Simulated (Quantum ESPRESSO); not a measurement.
Computed results, one entry a study.

```
Fixed-spin-moment curve of GdRh
1.0
     3.43500    0.00000    0.00000
     0.00000    3.43500    0.00000
     0.00000    0.00000    3.43500
Gd Rh
1 1
Direct
  0.00000 0.00000 0.00000
  0.50000 0.50000 0.50000
# method: PBE with U = 6 eV on Gd f (atomic projectors); plane waves with SSSP 1.3 efficiency PBE potentials, no spin-orbit coupling (and 1 further level or step)
# program: Quantum ESPRESSO 7.5
# settings of one run: SSSP 1.3 efficiency PBE, cutoff 816.34 eV, 8×8×8 k-mesh, 28 bands, fermi-dirac occupations, smearing width 0.136 eV, collinear spin, SCF threshold 4.00e-9, Hubbard form dudarev, Hubbard projectors atomic, starting moments 7 0 μB
# cost: 11 runs, 6.5 min in all on 2 MPI ranks of AMD EPYC 9R45, shared host (the runs of this entry)
# notes: The run is spin-polarised, with a total moment of 7.12 μB a cell (absolute 7.43). Known weakness: open f shell state may not be lowest. The cell holds one seeded atom, so opposed orders, which may lie lower, cannot form in it.
# moment of the free run: 7.12 μB a cell
# energy at zero total moment, compensated: 11920 meV a cell over the lowest
# ΔE/ΔM² from the lowest point to 8.41 and to 6.01 μB: 366 and 367 meV/μB²
```

[Logs and program files are shortened in this print: banners, set-up blocks, solver, clock and traceback lines can be left out without a mark of their own.]

[Logs are printed without paths, hosts, clocks, repeated set-up lines and the standing remarks that a program may print on its own settings, such as how far it seeks lower states.]

[Hosts, paths, dates, database ids (printed as entryN), source tags and the programs' standing remarks are cut or masked in the printed files.]

[Where a cell is said to come from a database of computed structures, the database is the Materials Project.]
